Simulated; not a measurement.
**Pb_Si (−1) in a 126-atom cell of Si3N4 (P6_3/m)**

Aim: the structure, spin and electronic states of Pb_Si in Si3N4 (P6_3/m) with charge −1. The model is a cell of 126 host atoms with 1 Si taken out and 1 Pb put in.

Program: an electronic-structure code. Level of theory: plane-wave PAW DFT, PBEsol; relaxation and single points of a defect supercell at fixed charge in a uniform background. Results are calculated unless marked as measured.

### Step 1. The starting structure

The cell holds 126 atoms: 53 Si, 72 N and 1 Pb. Its edges and angles: a = 13.206 Å, b = 13.206 Å, c = 8.731 Å, α = 90.0°, β = 90.0°, γ = 120.0°. It derives from Si3N4 (space group P6_3/m). Nearest the centre at fractional (0.353, 0.473, 0.583): Pb44 at 0.00 Å, N62 at 1.73 Å, N113 at 1.74 Å, N71 at 1.74 Å, N67 at 1.74 Å, Si86 at 2.91 Å, Si2 at 2.91 Å, Si56 at 3.00 Å. The cell carries charge −1.

The host's dielectric constants go in as inputs: (4.29, 4.29, 4.37) for the electrons alone, (8.29, 8.29, 8.25) with the ions, from a response run on this crystal (DFPT, PBEsol) at that run's own cell.

The cell's shortest repeat is 8.7 Å.

Spin is on, and the cell's moment is fixed at 1 μB.

### Step 2. Geometry, PBEsol

Random displacements of about 0.05 Å break the site symmetry at the start, so that the relaxation can reach a distorted minimum if there is one. Forces are taken at one point at (¼, ¼, ¼). The cell holds 1 electron more than the neutral one, with a uniform background that keeps it neutral on the whole. The electron count is odd, so at least one spin is unpaired; this run locks the moment at 1 μB.

File qm1_M1.relax/input.yaml:

```yaml
crystal:
  lattice:
    - [11.43668588, 6.60297367, 0.0]
    - [-11.43668588, 6.60297367, 0.0]
    - [0.0, 0.0, 8.73076733]
  atoms:
    - { symbol: Si, position: [0.01950046, 0.80655545, 0.25] }
    - { symbol: Si, position: [0.3528338, 0.47322211, 0.25] }
    - { symbol: Si, position: [0.68616713, 0.13988878, 0.25] }
    - { symbol: Si, position: [0.21294502, 0.01950046, 0.08333333] }
    - { symbol: Si, position: [0.54627835, 0.68616713, 0.08333333] }
    - { symbol: Si, position: [0.87961168, 0.3528338, 0.08333333] }
    - { symbol: Si, position: [0.13988878, 0.45372165, 0.08333333] }
    - { symbol: Si, position: [0.47322211, 0.12038832, 0.08333333] }
    - { symbol: Si, position: [0.80655545, 0.78705498, 0.08333333] }
    - { symbol: Si, position: [0.19344455, 0.21294502, 0.25] }
    - { symbol: Si, position: [0.52677789, 0.87961168, 0.25] }
    - { symbol: Si, position: [0.86011122, 0.54627835, 0.25] }
    - { symbol: Si, position: [0.12038832, 0.6471662, 0.25] }
    - { symbol: Si, position: [0.45372165, 0.31383287, 0.25] }
    - { symbol: Si, position: [0.78705498, 0.98049954, 0.25] }
    - { symbol: Si, position: [0.31383287, 0.86011122, 0.08333333] }
    - { symbol: Si, position: [0.6471662, 0.52677789, 0.08333333] }
    - { symbol: Si, position: [0.98049954, 0.19344455, 0.08333333] }
    - { symbol: "N", position: [0.0, 0.66666667, 0.25] }
    - { symbol: "N", position: [0.33333333, 0.33333333, 0.25] }
    - { symbol: "N", position: [0.66666667, 0.0, 0.25] }
    - { symbol: "N", position: [0.0, 0.33333333, 0.08333333] }
    - { symbol: "N", position: [0.33333333, 0.0, 0.08333333] }
    - { symbol: "N", position: [0.66666667, 0.66666667, 0.08333333] }
    - { symbol: "N", position: [0.21345843, 0.45653274, 0.25] }
    - { symbol: "N", position: [0.54679176, 0.12319941, 0.25] }
    - { symbol: "N", position: [0.8801251, 0.78986608, 0.25] }
    - { symbol: "N", position: [0.09025902, 0.8801251, 0.08333333] }
    - { symbol: "N", position: [0.42359235, 0.54679176, 0.08333333] }
    - { symbol: "N", position: [0.75692569, 0.21345843, 0.08333333] }
    - { symbol: "N", position: [0.12319941, 0.57640765, 0.08333333] }
    - { symbol: "N", position: [0.45653274, 0.24307431, 0.08333333] }
    - { symbol: "N", position: [0.78986608, 0.90974098, 0.08333333] }
    - { symbol: "N", position: [0.21013392, 0.09025902, 0.25] }
    - { symbol: "N", position: [0.54346726, 0.75692569, 0.25] }
    - { symbol: "N", position: [0.87680059, 0.42359235, 0.25] }
    - { symbol: "N", position: [0.1198749, 0.21013392, 0.08333333] }
    - { symbol: "N", position: [0.45320824, 0.87680059, 0.08333333] }
    - { symbol: "N", position: [0.78654157, 0.54346726, 0.08333333] }
    - { symbol: "N", position: [0.24307431, 0.78654157, 0.25] }
    - { symbol: "N", position: [0.57640765, 0.45320824, 0.25] }
    - { symbol: "N", position: [0.90974098, 0.1198749, 0.25] }
    - { symbol: Si, position: [0.01950046, 0.80655545, 0.58333333] }
    - { symbol: Pb, position: [0.3528338, 0.47322211, 0.58333333] }
    - { symbol: Si, position: [0.68616713, 0.13988878, 0.58333333] }
    - { symbol: Si, position: [0.21294502, 0.01950046, 0.41666667] }
    - { symbol: Si, position: [0.54627835, 0.68616713, 0.41666667] }
    - { symbol: Si, position: [0.87961168, 0.3528338, 0.41666667] }
    - { symbol: Si, position: [0.13988878, 0.45372165, 0.41666667] }
    - { symbol: Si, position: [0.47322211, 0.12038832, 0.41666667] }
    - { symbol: Si, position: [0.80655545, 0.78705498, 0.41666667] }
    - { symbol: Si, position: [0.19344455, 0.21294502, 0.58333333] }
    - { symbol: Si, position: [0.52677789, 0.87961168, 0.58333333] }
    - { symbol: Si, position: [0.86011122, 0.54627835, 0.58333333] }
    - { symbol: Si, position: [0.12038832, 0.6471662, 0.58333333] }
    - { symbol: Si, position: [0.45372165, 0.31383287, 0.58333333] }
    - { symbol: Si, position: [0.78705498, 0.98049954, 0.58333333] }
    - { symbol: Si, position: [0.31383287, 0.86011122, 0.41666667] }
    - { symbol: Si, position: [0.6471662, 0.52677789, 0.41666667] }
    - { symbol: Si, position: [0.98049954, 0.19344455, 0.41666667] }
    - { symbol: "N", position: [0.0, 0.66666667, 0.58333333] }
    - { symbol: "N", position: [0.33333333, 0.33333333, 0.58333333] }
    - { symbol: "N", position: [0.66666667, 0.0, 0.58333333] }
    - { symbol: "N", position: [0.0, 0.33333333, 0.41666667] }
    - { symbol: "N", position: [0.33333333, 0.0, 0.41666667] }
    - { symbol: "N", position: [0.66666667, 0.66666667, 0.41666667] }
    - { symbol: "N", position: [0.21345843, 0.45653274, 0.58333333] }
    - { symbol: "N", position: [0.54679176, 0.12319941, 0.58333333] }
    - { symbol: "N", position: [0.8801251, 0.78986608, 0.58333333] }
    - { symbol: "N", position: [0.09025902, 0.8801251, 0.41666667] }
    - { symbol: "N", position: [0.42359235, 0.54679176, 0.41666667] }
    - { symbol: "N", position: [0.75692569, 0.21345843, 0.41666667] }
    - { symbol: "N", position: [0.12319941, 0.57640765, 0.41666667] }
    - { symbol: "N", position: [0.45653274, 0.24307431, 0.41666667] }
    - { symbol: "N", position: [0.78986608, 0.90974098, 0.41666667] }
    - { symbol: "N", position: [0.21013392, 0.09025902, 0.58333333] }
    - { symbol: "N", position: [0.54346726, 0.75692569, 0.58333333] }
    - { symbol: "N", position: [0.87680059, 0.42359235, 0.58333333] }
    - { symbol: "N", position: [0.1198749, 0.21013392, 0.41666667] }
    - { symbol: "N", position: [0.45320824, 0.87680059, 0.41666667] }
    - { symbol: "N", position: [0.78654157, 0.54346726, 0.41666667] }
    - { symbol: "N", position: [0.24307431, 0.78654157, 0.58333333] }
    - { symbol: "N", position: [0.57640765, 0.45320824, 0.58333333] }
    - { symbol: "N", position: [0.90974098, 0.1198749, 0.58333333] }
    - { symbol: Si, position: [0.01950046, 0.80655545, 0.91666667] }
    - { symbol: Si, position: [0.3528338, 0.47322211, 0.91666667] }
    - { symbol: Si, position: [0.68616713, 0.13988878, 0.91666667] }
    - { symbol: Si, position: [0.21294502, 0.01950046, 0.75] }
    - { symbol: Si, position: [0.54627835, 0.68616713, 0.75] }
    - { symbol: Si, position: [0.87961168, 0.3528338, 0.75] }
    - { symbol: Si, position: [0.13988878, 0.45372165, 0.75] }
    - { symbol: Si, position: [0.47322211, 0.12038832, 0.75] }
    - { symbol: Si, position: [0.80655545, 0.78705498, 0.75] }
    - { symbol: Si, position: [0.19344455, 0.21294502, 0.91666667] }
    - { symbol: Si, position: [0.52677789, 0.87961168, 0.91666667] }
    - { symbol: Si, position: [0.86011122, 0.54627835, 0.91666667] }
    - { symbol: Si, position: [0.12038832, 0.6471662, 0.91666667] }
    - { symbol: Si, position: [0.45372165, 0.31383287, 0.91666667] }
    - { symbol: Si, position: [0.78705498, 0.98049954, 0.91666667] }
    - { symbol: Si, position: [0.31383287, 0.86011122, 0.75] }
    - { symbol: Si, position: [0.6471662, 0.52677789, 0.75] }
    - { symbol: Si, position: [0.98049954, 0.19344455, 0.75] }
    - { symbol: "N", position: [0.0, 0.66666667, 0.91666667] }
    - { symbol: "N", position: [0.33333333, 0.33333333, 0.91666667] }
    - { symbol: "N", position: [0.66666667, 0.0, 0.91666667] }
    - { symbol: "N", position: [0.0, 0.33333333, 0.75] }
    - { symbol: "N", position: [0.33333333, 0.0, 0.75] }
    - { symbol: "N", position: [0.66666667, 0.66666667, 0.75] }
    - { symbol: "N", position: [0.21345843, 0.45653274, 0.91666667] }
    - { symbol: "N", position: [0.54679176, 0.12319941, 0.91666667] }
    - { symbol: "N", position: [0.8801251, 0.78986608, 0.91666667] }
    - { symbol: "N", position: [0.09025902, 0.8801251, 0.75] }
    - { symbol: "N", position: [0.42359235, 0.54679176, 0.75] }
    - { symbol: "N", position: [0.75692569, 0.21345843, 0.75] }
    - { symbol: "N", position: [0.12319941, 0.57640765, 0.75] }
    - { symbol: "N", position: [0.45653274, 0.24307431, 0.75] }
    - { symbol: "N", position: [0.78986608, 0.90974098, 0.75] }
    - { symbol: "N", position: [0.21013392, 0.09025902, 0.91666667] }
    - { symbol: "N", position: [0.54346726, 0.75692569, 0.91666667] }
    - { symbol: "N", position: [0.87680059, 0.42359235, 0.91666667] }
    - { symbol: "N", position: [0.1198749, 0.21013392, 0.75] }
    - { symbol: "N", position: [0.45320824, 0.87680059, 0.75] }
    - { symbol: "N", position: [0.78654157, 0.54346726, 0.75] }
    - { symbol: "N", position: [0.24307431, 0.78654157, 0.91666667] }
    - { symbol: "N", position: [0.57640765, 0.45320824, 0.91666667] }
    - { symbol: "N", position: [0.90974098, 0.1198749, 0.91666667] }
  host:
    repeats: [1, 1, 3]
    atoms:
      - { symbol: Si, position: [0.01950046, 0.80655545, 0.75] }
      - { symbol: Si, position: [0.3528338, 0.47322211, 0.75] }
      # ... 40 more atoms of the perfect host
total_charge: -1
basis:
  ecutwfc: 420
  xc_grid: 2
hamiltonian:
  xc: pbesol
  pseudopotentials: { kind: paw, paw: { folder: soft_1 }, xc_functional: pbe }
kpoints:
  mp_grid: { grid: [1, 1, 1], shift: [0.25, 0.25, 0.25] }
magnetization:
  spin_polarized: true
  initial_magnetization: 1
  spin_locking: { lock_magnetization: hard }
scf:
  occupations: { method: fixed }
  max_iter: 100
output:
  forces: true
  charged_corrections:
    epsilon: [4.29, 4.29, 4.37]
    static_epsilon: [8.29, 8.29, 8.25]
    defect_position: [0.352834, 0.473222, 0.583333]
relax:
  f_tol: 0.02
  max_steps: 80
  random_displacement: { amplitude: 0.05, seed: 5515 }
checkpoint:
  write: "../qm1_M1.relax.run"
  compress: false
  write_wavefunctions: true
  write_every: 100000
```

The run is started by

```bash
$ dft run input.yaml --threads 4 --pin off --max-ram 15073MiB --backend cpu --events-out ev --progress --plain --runs-dir out
```

Numbers of over 12 decimals in the logs are rounded to 6 here.

Output:

```text
[... repeated set-up lines and file paths are left out, and long positions are rounded to six places ...]
Engine: dft, x86_64-unknown-linux-gnu
Pseudopotentials: kind: paw
Pseudopotential: Si, paw, valence charge 4, recommended cutoff 420 eV (normal), soft_1/Si.paw
Pseudopotential: N, paw, valence charge 5, recommended cutoff 420 eV (normal), soft_1/N.paw
Pseudopotential: Pb, paw, valence charge 14, recommended cutoff 420 eV (normal), soft_1/Pb.paw
Functional definition: PBEsol
  exchange = pbesol_x
  correlation = pbesol_c
Crystal: 126 atoms, lattice volume = 1318.628 Å³
Basis set: ecut = 420 eV, 25805 PW (Γ), exchange–correlation on 180×180×120 points (8 copies of the dense FFT grid, shifted against one another)
Bands: 420, of which v1, the nominal top of the filled ones, is band 294 counted from 1 (293 counted from 0)
Symmetry: 1 space group operations
k-points: 1
Non-local potential: Si, projectors of the file, l = 0: 2, l = 1: 2, l = 2: 1
Non-local potential: N, projectors of the file, l = 0: 2, l = 1: 2, l = 2: 1
Non-local potential: Pb, projectors of the file, l = 0: 2, l = 1: 2, l = 2: 2, l = 3: 1
PAW form: soft (Blöchl's): semilocal exchange-correlation on the pseudo side does not see the compensation charge
PAW frozen core: Si, regenerated for the run's functional, and the local potential with it (the file was generated under x = pbe(κ = 0.804, μ = 0.219515), c = pbe(β = 0.066725))
PAW frozen core: N, regenerated for the run's functional, and the local potential with it (the file was generated under x = pbe(κ = 0.804, μ = 0.219515), c = pbe(β = 0.066725))
PAW frozen core: Pb, regenerated for the run's functional, and the local potential with it (the file was generated under x = pbe(κ = 0.804, μ = 0.219515), c = pbe(β = 0.066725))
PAW one-centre angular grid: Si, 110 points (default); XC on 64 Gauss nodes
PAW one-centre angular grid: N, 110 points (default); XC on 64 Gauss nodes
PAW one-centre angular grid: Pb, 590 points (default); XC on 64 Gauss nodes
Initial density: superposition of atomic densities (chi_scale 0.1, normalization cell, long waves kept (reshape's long-wave potential 0.18 eV rms))
Starting moments: Σ|m| = 1 μB on 126 of 126 sites
Initial wavefunctions: pseudopotential atomic-orbital guess
Functional: x = pbesol(κ = 0.804, μ = 0.123457), c = pbesol(β = 0.046)
SCF iter   1: F=—  HF=-72161.763448 eV  |F-HF|=—  |Δ(HF+E_count)|=         —  Δρ=7.40e-2 (↑7.37e-2 ↓7.40e-2)  dr2=3.02e2  dr2_m=4.22e-3  M=1.000 μB ∫|m|=1.001 μB  β_m=0.30  ethr=3.10e-3  ⟨swp⟩=9.0  Hψ=3548  notcnv=0  defer=234
preconditioner: auto → Resta (q_TF=auto, 2.384 Å⁻¹)  ε∞=3.6  [insulator: Δε(μ)=0.046 eV  Ē_g=15.462 eV  n_scr=282 (ndim 8)  ℏωp=24.8 eV  f_vac=0.010  ε∞_Penn≈3.6]
spin=Collinear: Resta preconditioning applied to the charge; magnetization (m = ρ↑ − ρ↓) channel mixes plain (no charge-response kernel on spin).
SCF iter   2: F=—  HF=-72088.712497 eV  |F-HF|=—  |Δ(HF+E_count)|=    7.31e1  Δρ=3.80e-2 (↑3.74e-2 ↓3.80e-2)  dr2=7.64e1  dr2_m=5.27e-3  M=1.000 μB ∫|m|=1.003 μB  β_m=0.44  ethr=3.10e-3  ⟨swp⟩=4.0  Hψ=1926  notcnv=0  defer=240
SCF iter   3: F=—  HF=-72067.150448 eV  |F-HF|=—  |Δ(HF+E_count)|=    2.16e1  Δρ=1.40e-2 (↑1.40e-2 ↓1.39e-2)  dr2=5.39e0  dr2_m=5.90e-3  M=1.000 μB ∫|m|=1.412 μB  β_m=0.69  ethr=3.10e-3  ⟨swp⟩=4.5  Hψ=1364  notcnv=0  defer=242
SCF iter   4: F=—  HF=-72066.152270 eV  |F-HF|=—  |Δ(HF+E_count)|=   9.98e-1  Δρ=2.05e-3 (↑2.05e-3 ↓1.71e-3)  dr2=2.78e-1  dr2_m=7.12e-3  M=1.000 μB ∫|m|=1.242 μB  β_m=0.66  ethr=9.18e-4  ⟨swp⟩=3.5  Hψ=1258  notcnv=0  defer=245
SCF iter   5: F=—  HF=-72066.217791 eV  |F-HF|=—  |Δ(HF+E_count)|=   6.55e-2  Δρ=9.51e-4 (↑9.34e-4 ↓9.51e-4)  dr2=5.00e-2  dr2_m=1.61e-3  M=1.000 μB ∫|m|=1.174 μB  β_m=0.81  ethr=4.74e-5  ⟨swp⟩=5.5  Hψ=1560  notcnv=0  defer=249
[...]
NSCF: frozen V_eff on 1 k-points
[...]
SCF converged after 3 iterations
Magnetization: 1.0000 μB (294.0000 up, 293.0000 down)
Absolute magnetization: 1.0867 μB (∫|ρ↑−ρ↓|, with the PAW one-centre terms)
Spin contamination: 0.0012 ħ² per cell (⟨S²⟩ above its minimum at these occupations)
Per-site moments (μB) at R_I (Å): [(9.348320439971884e-5, 0.709597), (0.000427918, 0.685455), (0.000137386, 0.708847), [... 123 left out ...]
Free energy (F): -72081.855524 eV
Harris-Foulkes:  -72081.855524 eV  (|F-HF|=2.78e-8)
Internal energy: -72081.855524 eV  (E = F + TS)
E sigma→0 (E₀):  -72081.855524 eV
Fermi energy:    10.945676 (↑ 10.945676, ↓ 8.222123) eV
--- Per-component energies (eV) ---
  E_band       = 522.609982
  E_kinetic    = 12252.911367
  E_local      = -19431.991178  (includes V_loc(G=0)·N_el)
  E_nonlocal   = 3972.448606
  E_hartree    = 6927.010427
  E_xc         = -7541.351127
  E_vxc        = -8246.640472  (∫ρ·V_xc dr)
  E_paw        = -45549.064571  (= ΣΔE_a)
  E_vpaw       = -1878.203001  (= ΣTr[D̂ρ^β])
  E_aug_tail   = 0.064918  (compensation charges beyond the density's cutoff)
  E_ewald      = -22715.641968
  E_core_change = 3.758002  (= ΣΔE_core)
  E_smearing   = -0.000000  (= −TS)
  E_closure    = 0.000000  (closes the sum)
  E_deformation_potential = -16.461707  (in the stress; not in F)
  Σ components = -72081.855524   (vs F -72081.855524, Δ=0.00e0)
--- Forces (eV/Å), atoms counted from 1 ---
  atom   1  Si    -0.00161201    -0.00190927    -0.00018343
  atom   2  Si     0.00174601    -0.00190750     0.00941974
  [... 41 atoms left out ...]
  atom  44  Pb    -0.00691331     0.00298992     0.00262045
  [... 2 atoms left out ...]
  atom  47  Si    -0.00104031    -0.00092198     0.00209804
  [... 4 atoms left out ...]
  atom  52  Si    -0.00043929    -0.00076242    -0.00051001
  [... 3 atoms left out ...]
  atom  56  Si     0.00008668    -0.00440266    -0.00062768
  [... 5 atoms left out ...]
  atom  62  N     -0.00274520     0.00281452    -0.00065369
  [... 4 atoms left out ...]
  atom  67  N      0.00328249     0.00176914     0.00126195
  [... 3 atoms left out ...]
  atom  71  N     -0.00262594    -0.00574806    -0.00251140
  [... 14 atoms left out ...]
  atom  86  Si     0.00148786    -0.00203016    -0.00999178
  [... 26 atoms left out ...]
  atom 113  N     -0.00172039    -0.00525152     0.00253584
  [... 13 atoms left out ...]
  max |Σ_I F_I| component: 2.87e-5 eV/Å
--- Charged-cell corrections in eV (Makov–Payne, q = -1.000 e, ε = [8.290, 8.290, 8.250]) ---
  F (periodic)     = -72081.855524  (uncorrected; the corrections below are reported, never added to it)
  E_corr1          = +0.218289  (monopole, q²α_M/2ε̄L, of the cell on which ε is isotropic)
  F Makov-Payne    = -72081.637235  (F + E_corr1; no measured alignment; for a localised charge, not one spread in a band: unchecked)
  no potential alignment in this run, which stands beside a crystal: run the host's input off dft write-host-input, and read the two finished runs by dft place-levels (neither reads a slab, a wire or a sheet, whose cell leaves a vacuum)
--- Band table (eV) ---
  k-point 0 ↑: bands = ["-9.7462", "-9.6087", "-9.4705", "-9.1097", [... 412 left out ...] "17.3312", "17.3677", "17.3936", "17.4067"]
  k-point 0 ↓: bands = ["-9.7434", "-9.6069", "-9.4606", "-9.1065", [... 412 left out ...] "17.3386", "17.3722", "17.4001", "17.4112"]
--- Relaxed structure (9 steps of the walk, 9 accepted, 0 SCFs on fresh bases) ---
  F+E_penalty+E_count = -72081.85552435 eV   max|allowed force component| = 9.992e-3 eV/Å
  atoms:
    - { symbol: Si, position: [0.019321, 0.805780, 0.248023] }
    - { symbol: Si, position: [0.352977, 0.476528, 0.245105] }
    [... 41 atoms left out ...]
    - { symbol: Pb, position: [0.358041, 0.475604, 0.583079] }
    [... 2 atoms left out ...]
    - { symbol: Si, position: [0.557717, 0.696183, 0.409608] }
    [... 4 atoms left out ...]
    - { symbol: Si, position: [0.186623, 0.200325, 0.583337] }
    [... 3 atoms left out ...]
    - { symbol: Si, position: [0.457327, 0.307270, 0.583332] }
    [... 5 atoms left out ...]
    - { symbol: N, position: [0.327964, 0.300393, 0.583477] }
    [... 4 atoms left out ...]
    - { symbol: N, position: [0.184180, 0.448230, 0.583284] }
    [... 3 atoms left out ...]
    - { symbol: N, position: [0.446666, 0.561427, 0.378709] }
    [... 14 atoms left out ...]
    - { symbol: Si, position: [0.352933, 0.476509, 0.921324] }
    [... 26 atoms left out ...]
    - { symbol: N, position: [0.446439, 0.561361, 0.787528] }
    [... 13 atoms left out ...]
```

Elapsed: 5.8 min, on 4 threads of Intel Xeon Platinum 8559C (Emerald Rapids), shared host; peak memory 5.7 GiB.

The steps of the relaxation:

| step | energy less that of the first step (eV) | largest force component (eV/Å) |
| --- | --- | --- |
| 1 | 0.0000 | 16.4206 |
| 2 | -10.3418 | 4.7368 |
| 3 | -14.9819 | 2.3974 |
| 4 | -15.4523 | 1.1327 |
| 5 | -15.5755 | 0.2908 |
| 6 | -15.5873 | 0.2558 |
| 7 | -15.6106 | 0.1096 |
| 8 | -15.6120 | 0.0102 |
| 9 | -15.6120 | 0.0100 |

The atoms that moved most (Å, from the sites as typed, ahead of the random displacement, the mean shift of all atoms taken out):

| atom | dx | dy | dz | length |
| --- | --- | --- | --- | --- |
| N71 | 0.100 | 0.250 | -0.331 | 0.427 |
| N113 | 0.099 | 0.248 | 0.328 | 0.423 |
| N62 | 0.319 | -0.252 | 0.002 | 0.407 |
| N67 | -0.236 | -0.247 | 0.000 | 0.342 |
| N76 | 0.021 | -0.207 | 0.000 | 0.209 |
| N35 | 0.004 | 0.163 | -0.037 | 0.168 |
| N119 | 0.004 | 0.163 | 0.036 | 0.167 |
| Si47 | 0.020 | 0.142 | -0.061 | 0.156 |

The largest force component ends at 0.0100 eV/Å, within the tolerance of 0.02 eV/Å. The energy fell by 15.61 eV, counted from the randomly displaced start.

Neighbours of Pb44 at the end:

| atom | distance (Å) |
| --- | --- |
| N113 | 2.124 |
| N71 | 2.124 |
| N67 | 2.138 |
| N62 | 2.143 |
| Si2 | 2.952 |
| Si86 | 2.954 |
| N83 | 3.008 |
| Si56 | 3.094 |

[end of part 1 of 2]

[Logs are printed without paths, hosts, clocks, repeated set-up lines and the standing remarks that a program may print on its own settings, such as how far it seeks lower states.]

[Hosts, paths, dates, database ids (printed as entryN), source tags and the programs' standing remarks are cut or masked in the printed files.]

[A defect's name tells the site on which it was built; relaxed atoms can leave that site.]

[For some hosts the program warned that the k-mesh of the response run may be too coarse for force constants and the static dielectric constant; such warnings are not shown here.]
